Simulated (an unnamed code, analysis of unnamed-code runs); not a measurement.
## Reproducing a measured charge-transition level: Li on a Zn site in ZnO: cost of one run

unnamed code; plane-wave PAW DFT, HSE06; relaxation of all atoms of a defect supercell. The cell holds 72 atoms.

relax0/input.yaml

```yaml
relax:
  f_tol: 0.02
  max_steps: 80
  random_displacement: { amplitude: 0.02, seed: 591 }
crystal:
  lattice:
    - [9.83856037, 0.0, 0.0]
    - [-4.91928019, 8.52044322, 0.0]
    - [0.0, 0.0, 10.58650121]
  atoms:
    - { symbol: Zn, position: [0.111111111, 0.222222222, 0.249983547] }
    - { symbol: Zn, position: [0.222222222, 0.111111111, -1.6453e-05] }
[... 25 atom lines left out ...]
    - { symbol: O, position: [0.444444444, 0.222222222, 0.439521453] }
[... 7 atom lines left out ...]
    - { symbol: O, position: [0.444444444, 0.555555556, 0.439521453] }
[... 1 atom line left out ...]
    - { symbol: Li, position: [0.555555556, 0.444444444, 0.476368569] }
[... 21 atom lines left out ...]
    - { symbol: O, position: [0.777777778, 0.555555556, 0.439521453] }
[... 11 atom lines left out ...]
    - { symbol: O, position: [0.777777778, 0.888888889, 0.939521453] }
  host:
    repeats: [3, 3, 2]
    atoms:
      - { symbol: Zn, position: [0.333333333, 0.666666667, 0.499967094] }
      - { symbol: Zn, position: [0.666666667, 0.333333333, -3.2906e-05] }
      - { symbol: O, position: [0.666666667, 0.333333333, 0.379042906] }
      - { symbol: O, position: [0.333333333, 0.666666667, 0.879042906] }
basis:
  ecutwfc: 420
  xc_grid: 2
hamiltonian:
  xc: hse06
kpoints:
  mp_grid: { grid: [1, 1, 1] }
magnetization:
  spin_polarized: true
  initial_magnetization: 1
  spin_locking: { lock_magnetization: hard }
scf:
  occupations: { method: fermi_dirac, width: 0.01 }
  max_iter: 120
output:
  forces: true
  charged_corrections:
    epsilon: [5.21, 5.21, 5.27]
    static_epsilon: [10.56, 10.56, 11.59]
    defect_position: [0.555556, 0.444444, 0.499984]
  eigenvalues: true
checkpoint:
  write: "../relax0.run"
  compress: false
  write_wavefunctions: true
  write_every: 100000
```

Run with:

```
> dft run input.yaml --threads 32 --pin off --max-ram 84787MiB --backend cuda --events-out ev --progress --plain --runs-dir out --max-vram 78GiB
```

For reference, a run of the same kind (72 atoms, 1 k-point, 392 bands and 17,351 plane waves; 86 SCF cycles) took 22 s and 1.8 GiB on the same hardware.

In doubt: the hybrid run may have settled on a false gap or state (in some of the runs), so the values of those runs are not to be relied on.

**Question.** How long does this run take on 1 × NVIDIA GB200 with 32 threads of Arm Neoverse V2, shared host, and how much memory does it need?

A cutoff of 420 eV is a sphere of radius 10.5 Å⁻¹, so a cell of 887 Å³ holds about V·G³/6π² = 17,344 plane waves. The run has 1 k-point, 392 bands, 17,351 plane waves and two spins. Taking the work of a cycle as k-points × spins × bands × plane waves, that is 2 times the reference, or 44 s at the reference's 86 cycles. The run needed 425 SCF cycles over 8 ionic steps, which makes it about 3.6 min. Measured: about 2.1 min, with a peak of 2 GiB of host memory. The run was quicker than this simple count says.

[Logs are printed without paths, hosts, clocks, repeated set-up lines and the standing remarks that a program may print on its own settings, such as how far it seeks lower states.]

[Hosts, paths, dates, database ids (printed as entryN), source tags and the programs' standing remarks are cut or masked in the printed files.]

[For some hosts the program warned that the k-mesh of the response run may be too coarse for force constants and the static dielectric constant; such warnings are not shown here.]
